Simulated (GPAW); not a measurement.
**Dielectric function and optical constants of SnO (Romarchite)**

Aim: the dielectric function of SnO (Romarchite), and the optical constants that follow from it.

Method: DFT, LDA, plane-wave PAW (GPAW data sets), scalar-relativistic, RPA, optical limit, in GPAW 26.7.0.

### Step 1. Starting point

It takes space group P4/nmm (No. 129, tetragonal). Conventional cell: a = 3.799 Å, b = 3.799 Å, c = 4.841 Å, α = 90.00°, β = 90.00°, γ = 90.00°. Nearest to Sn lie 4 O at 2.22 Å. Nearest to O lie 4 Sn at 2.22 Å. Farther neighbours and most contacts between anions are not listed.

Structure file:

```cif
data_structure
_symmetry_space_group_name_H-M 'P 1'
_symmetry_Int_Tables_number 1
_cell_length_a 3.7986
_cell_length_b 3.7986
_cell_length_c 4.8408
_cell_angle_alpha 90.000
_cell_angle_beta 90.000
_cell_angle_gamma 90.000
_cell_volume 69.85
loop_
_atom_site_label
_atom_site_type_symbol
_atom_site_fract_x
_atom_site_fract_y
_atom_site_fract_z
_atom_site_occupancy
Sn1 Sn 0.00000 0.50000 0.76310 1
Sn2 Sn 0.50000 0.00000 0.23690 1
O3 O 0.50000 0.50000 0.00000 1
O4 O 0.00000 0.00000 0.00000 1
```

### Step 2. Ground state

The self-consistent density comes first; it also tells whether there is a gap, which decides the occupations and the need for a Drude term.

This step: DFT, LDA, plane-wave PAW (GPAW data sets), scalar-relativistic, ground state (GPAW 26.7.0).

gs.py

```python
from ase import Atoms
from ase.dft.bandgap import bandgap
from gpaw import GPAW, PW, FermiDirac

atoms = Atoms(['Sn', 'Sn', 'O', 'O'],
              cell=[[3.798600000000, 0.000000000000, 0.000000000000],
                    [0.000000000000, 3.798600000000, 0.000000000000],
                    [0.000000000000, 0.000000000000, 4.840800000000]],
              scaled_positions=[[0.000000000000, 0.500000000000, 0.763100000000],
                                [0.500000000000, 0.000000000000, 0.236900000000],
                                [0.500000000000, 0.500000000000, 0.000000000000],
                                [0.000000000000, 0.000000000000, 0.000000000000]],
              pbc=[True, True, True])
atoms.calc = GPAW(mode=PW(400), xc='LDA', kpts={'size': (6, 6, 5), 'gamma': True},
                  occupations=FermiDirac(0.05), maxiter=150, txt='gs.txt')
print('energy (eV)', atoms.get_potential_energy())
print('Fermi level (eV)', atoms.calc.get_fermi_level())
print('valence electrons', atoms.calc.get_number_of_electrons())
print('gap (eV)', bandgap(atoms.calc, output=None)[0])
print('direct gap (eV)', bandgap(atoms.calc, direct=True, output=None)[0])
atoms.calc.write('gs.gpw')
```

Command:

```bash
> OMP_NUM_THREADS=1 python gs.py
```

Numbers of over 12 decimals in the logs are rounded to 6 here.

The program printed:

```text
__  _  _
 | _ |_)|_||  |
 |__||  | ||/\| - 26.7.0

Versions:
  Python: 3.12.14
  ASE:    3.29.0
  Numpy:  2.5.5
  Scipy:  1.18.1
  Libxc:  7.0.0

Input parameters:
  mode=PW(ecut=400.0),
  kpts=MonkhorstPack(size=(6, 6, 5), gamma=True),
  maxiter=150,
  occupations=Occupations(name='fermi-dirac', width=0.05, fixmagmom=False),
  xc=XC(name='LDA')

Diagonalizing LCAO Hamiltonian
Converting LCAO to pw mode
   .--------.
  /|        |
 *Sn        |
 | |        |
 | |        |
 | |        |
 | .--------.
 |/  Sn    /
 O--------*

Atoms  # Å, Bohr magnetons
|   | symbol |        x |        y |        z |    initial magnetic moments |
| 0 |     Sn | 0.000000 | 1.899300 | 3.694014 | ( 0.0000,  0.0000,  0.0000) |
| 1 |     Sn | 1.899300 | 0.000000 | 1.146786 | ( 0.0000,  0.0000,  0.0000) |
| 2 |      O | 1.899300 | 1.899300 | 0.000000 | ( 0.0000,  0.0000,  0.0000) |
| 3 |      O | 0.000000 | 0.000000 | 0.000000 | ( 0.0000,  0.0000,  0.0000) |

Unit cell  # Å
| periodic |        x |        y |        z |  lengths |    angles |
|      yes | 3.798600 | 0.000000 | 0.000000 | 3.798600 | 90.000000 |
|      yes | 0.000000 | 3.798600 | 0.000000 | 3.798600 | 90.000000 |
|      yes | 0.000000 | 0.000000 | 4.840800 | 4.840800 | 90.000000 |

Number of symmetries: 8
Symmetry operations  # r_c * U_cc + t_c -> r_c
|   | kind |            matrix            |
| 0 |  E   |  1, 0, 0,  0, 1, 0,  0, 0, 1 |
| 1 |  σ   |  1, 0, 0,  0,-1, 0,  0, 0, 1 |
| 2 |  C2  |  0, 1, 0,  1, 0, 0,  0, 0,-1 |
| 3 |  S4  |  0, 1, 0, -1, 0, 0,  0, 0,-1 |
| 4 |  S4  |  0,-1, 0,  1, 0, 0,  0, 0,-1 |
| 5 |  C2  |  0,-1, 0, -1, 0, 0,  0, 0,-1 |
| 6 |  σ   | -1, 0, 0,  0, 1, 0,  0, 0, 1 |
| 7 |  C2  | -1, 0, 0,  0,-1, 0,  0, 0, 1 |

BZ-sampling:
  Number of BZ points: 180
  Number of IBZ points: 30

  Monkhorst-Pack size: [6, 6, 5]
  Monkhorst-Pack shift: [0.083333, 0.083333, 0.0]

K-points  # in reciprocal-cell coordinates
|     |                                coordinates |     weight |
|   0 | (  0.00000000,   0.00000000,   0.00000000) | 0.00555556 |
|   1 | (  0.00000000,   0.00000000,   0.20000000) | 0.01111111 |
|   2 | (  0.00000000,   0.00000000,   0.40000000) | 0.01111111 |
|   3 | (  0.16666667,   0.00000000,   0.00000000) | 0.02222222 |
|   4 | (  0.16666667,   0.00000000,   0.20000000) | 0.04444444 |
|   5 | (  0.16666667,   0.00000000,   0.40000000) | 0.04444444 |
|   6 | (  0.16666667,   0.16666667,   0.00000000) | 0.02222222 |
|   7 | (  0.16666667,   0.16666667,   0.20000000) | 0.04444444 |
|   8 | (  0.16666667,   0.16666667,   0.40000000) | 0.04444444 |
|   9 | (  0.33333333,   0.00000000,   0.00000000) | 0.02222222 |
| ... |                                            |            |
|  29 | (  0.50000000,   0.50000000,   0.40000000) | 0.01111111 |

Plane wave coefficients: 1292
Cutoff: 400.0 eV

Spin-components: 1 (collinear spins)
Bands:           26
Projectors:      22
Spin-degeneracy: 2
Datatype:        complex128

Parallelization:
  kpt:    1
  domain: 1
  band:   1

Density:
  Valence electrons: 40.0
  Components: 1
  Grid points: [18 18 24]
  Charge: 0.0  # |e|

Potential:
  Grid points: [18 18 24]

species:
  Sn:
    name:    Tin
    id:
    Z:       50.0
    valence: 14
    core:    36
    charge:  0.0  # [|e|]
    compensation charges:
      type: gauss
      rc: 0.38  # [Å]
      lmax: 2
    cutoffs:
      filter: 2.23  # [Å]
      core: 2.35  # [Å]
    projectors
    | kind |    occ | energy [eV] | rcut [Å] |
    |   5s |  2.000 |     -10.799 |    1.201 |
    |   5p |  2.000 |      -3.869 |    1.270 |
    |   4d | 10.000 |     -25.910 |    1.185 |
    |    s |        |      16.413 |    1.201 |
    |    p |        |      23.342 |    1.270 |
    |    d |        |       1.302 |    1.185 |

    Using partial waves for Sn as LCAO basis

  O:
    name:    Oxygen
    id:
    Z:       8.0
    valence: 6
    core:    2
    charge:  0.0  # [|e|]
    compensation charges:
      type: gauss
      rc: 0.21  # [Å]
      lmax: 2
    cutoffs:
      filter: 1.17  # [Å]
      core: 0.83  # [Å]
    projectors
    | kind |    occ | energy [eV] | rcut [Å] |
    |   2s |  2.000 |     -23.752 |    0.688 |
    |   2p |  4.000 |      -9.195 |    0.598 |
    |    s |        |       3.459 |    0.688 |
    |    p |        |      18.016 |    0.598 |
    |    d |        |       0.000 |    0.619 |

    Using partial waves for O as LCAO basis

Reference energy: -339786.989759  # eV

eigensolver:
  PPCG
  Converge bands: occupied
  niter=2

density mixing:
  MSR1-Mixer
  Pratt-step length: 0.05
  Maximum mixing coefficient: 0.75
  Old densities: 10
  SVD Regularization: 0.005
  Good broyden scale: 1.0
  Trust region scale: 1.0
  Backstep threshold: 4.0
  History deletion threshold: 6.0
  Fourier metric: weight=20.0, sigma=0.015

occupation numbers:
  Fermi-Dirac:
    width: 0.0500  # eV

poisson solver:
  ecut: 3200.0  # eV

xc functional:
  name: None

convergence criteria:
- Maximum [total energy] change in last 3 cyles: 0.0005 eV / valence electron
- Maximum integral of absolute [dens]ity change: 0.0001 electrons / valence electron
- Maximum integral of absolute [eigenst]ate change: 4e-08 eV^2 / valence electron
maximum number of iterations: 150

SCF iterations
|iter     |      energy | eigst |  dens |
|iter:   1||  -25.126342 | +0.07 |       |
|iter:   2||  -24.417276 | -1.48 | -1.06 |
|iter:   3||  -22.761141 | -0.86 | -1.11 |
|iter:   4||  -22.701940 | -2.70 | -1.55 |
|iter:   5||  -22.679707 | -3.04 | -1.82 |
|iter:   6||  -22.679643 | -4.35 | -2.81 |
|iter:   7||  -22.679662c| -5.72 | -3.28 |
|iter:   8||  -22.679665c| -6.89 | -3.94 |
|iter:   9||  -22.679664c| -7.53c| -4.80c|

Converged in 9 steps
SCF loop duration: 13.390 s (1.488 s/step)
Energy contributions relative to reference atoms: (reference = -339786.989759)

Energy contributions:
  Kinetic:          15.262765
  Coulomb:         -11.367911
  Zero:             -0.289478
  External:          0.000000
  Xc:              -26.284023
  Entropy:          -0.002036
  Spinorbit:         0.000000
  ----------------------------
  Free energy:     -22.680682
  Extrapolated:    -22.679664

dipole moment: (-23.615529, -23.615529, -27.400360)  # |e|*Ang

Fermi level: 6.533
Eigenvalues  # (at kpt = [0.000, 0.000, 0.000])
| band index |      eig [eV] | occ [0-2] |
|          0 |       -15.393 |     2.000 |
|        ... |               |           |
|         12 |        -1.314 |     2.000 |
|         13 |        -0.212 |     2.000 |
|         14 |         0.136 |     2.000 |
|         15 |         0.136 |     2.000 |
|         16 |         3.052 |     2.000 |
|         17 |         3.282 |     2.000 |
|         18 |         3.282 |     2.000 |
|         19 |         6.461 |     1.617 |
|         20 |         8.432 |     0.000 |
|         21 |        10.658 |     0.000 |
|         22 |        11.234 |     0.000 |
|         23 |        11.234 |     0.000 |
|         24 |        12.065 |     0.000 |
|         25 |        12.065 |     0.000 |

Gap: 0.098 eV
Transition (v -> c):
  (s=0, k=0, n=19, [0.00, 0.00, 0.00]) -> (s=0, k=27, n=20, [0.50, 0.50, 0.00])
Direct/indirect transitions are different
Direct gap: 1.932 eV
Transition at: (s=0, k=1, n=19, [0.00, 0.00, 0.20])

--- standard output ---
energy (eV) -22.679664
Fermi level (eV) 6.533336
valence electrons 40.0
gap (eV) 0.098193
direct gap (eV) 1.932208
```

The job ended after 15 s (1 thread of Arm Neoverse V2, shared host; peak memory 0.15 GiB).

Numbers from this step:

| Property | Result |
| --- | --- |
| energy | -22.68 eV |
| Fermi energy | 6.533 eV |
| electrons | 40 |

The gap, 0.10 eV, is so small that the occupations stay smeared, and the carriers that the smearing makes get a Drude term.

### Step 3. Bands for the response

The response needs many more empty bands than the density does.

This step: DFT, LDA, plane-wave PAW (GPAW data sets), scalar-relativistic, bands at fixed density (GPAW 26.7.0).

nscf.py

```python
from ase.dft.bandgap import bandgap
from gpaw import GPAW, FermiDirac

calc = GPAW('gs.gpw').fixed_density(kpts={'size': (10, 10, 8), 'gamma': True}, nbands=60, convergence={'bands': 54},
                                    occupations=FermiDirac(0.05), txt='nscf.txt')
print('gap (eV)', bandgap(calc, output=None)[0])
print('direct gap (eV)', bandgap(calc, direct=True, output=None)[0])
print('top band over the Fermi level (eV)', min(calc.get_eigenvalues(kpt=k)[53] for k in range(len(calc.get_ibz_k_points()))) - calc.get_fermi_level())
calc.write('full.gpw', mode='all')
```

Command:

```bash
> OMP_NUM_THREADS=1 python nscf.py
```

The program printed:

```text
Diagonalizing LCAO Hamiltonian
Converting LCAO to pw mode
convergence criteria:
- Maximum integral of absolute [eigenst]ate change: 4e-08 eV^2 / valence electron
maximum number of iterations: 150

SCF iterations
|iter     |      energy | eigst |  dens |
|iter:   1||             | +3.28 |       |
|iter:   2||             | +2.06 |       |
|iter:   3||             | +0.96 |       |
|iter:   4||             | -0.24 |       |
|iter:   5||             | -1.06 |       |
|iter:   6||             | -2.02 |       |
|iter:   7||             | -2.78 |       |
|iter:   8||             | -3.68 |       |
|iter:   9||             | -4.35 |       |
|iter:  10||             | -5.05 |       |
|iter:  11||             | -5.75 |       |
|iter:  12||             | -6.48 |       |
|iter:  13||             | -7.04 |       |
|iter:  14||             | -7.60c|       |
SCF steps: 14
  __  _  _
 | _ |_)|_||  |
 |__||  | ||/\| - 26.7.0

Versions:
  Python: 3.12.14
  ASE:    3.29.0
  Numpy:  2.5.5
  Scipy:  1.18.1
  Libxc:  7.0.0

Input parameters:
  mode=PW(ecut=400.0),
  convergence={'bands': 54},
  gpts=array([18, 18, 24]),
  kpts=MonkhorstPack(size=(10, 10, 8), gamma=True),
  maxiter=150,
  nbands=60,
  occupations=Occupations(name='fermi-dirac', width=0.05, fixmagmom=False),
  parallel={},
  xc=XC(name='LDA')

--- standard output ---
gap (eV) 0.064066
direct gap (eV) 1.872077
top band over the Fermi level (eV) 25.913913
```

It took 2.8 min on 1 thread; peak memory 0.3 GiB.

(Continued in part 2 of 2.)

[Machine, clock and banner lines and Python warnings are left out of the logs.]

[Logs are printed without paths, hosts, clocks, repeated set-up lines and the standing remarks that a program may print on its own settings, such as how far it seeks lower states.]

[Hosts, paths, dates, database ids (printed as entryN), source tags and the programs' standing remarks are cut or masked in the printed files.]
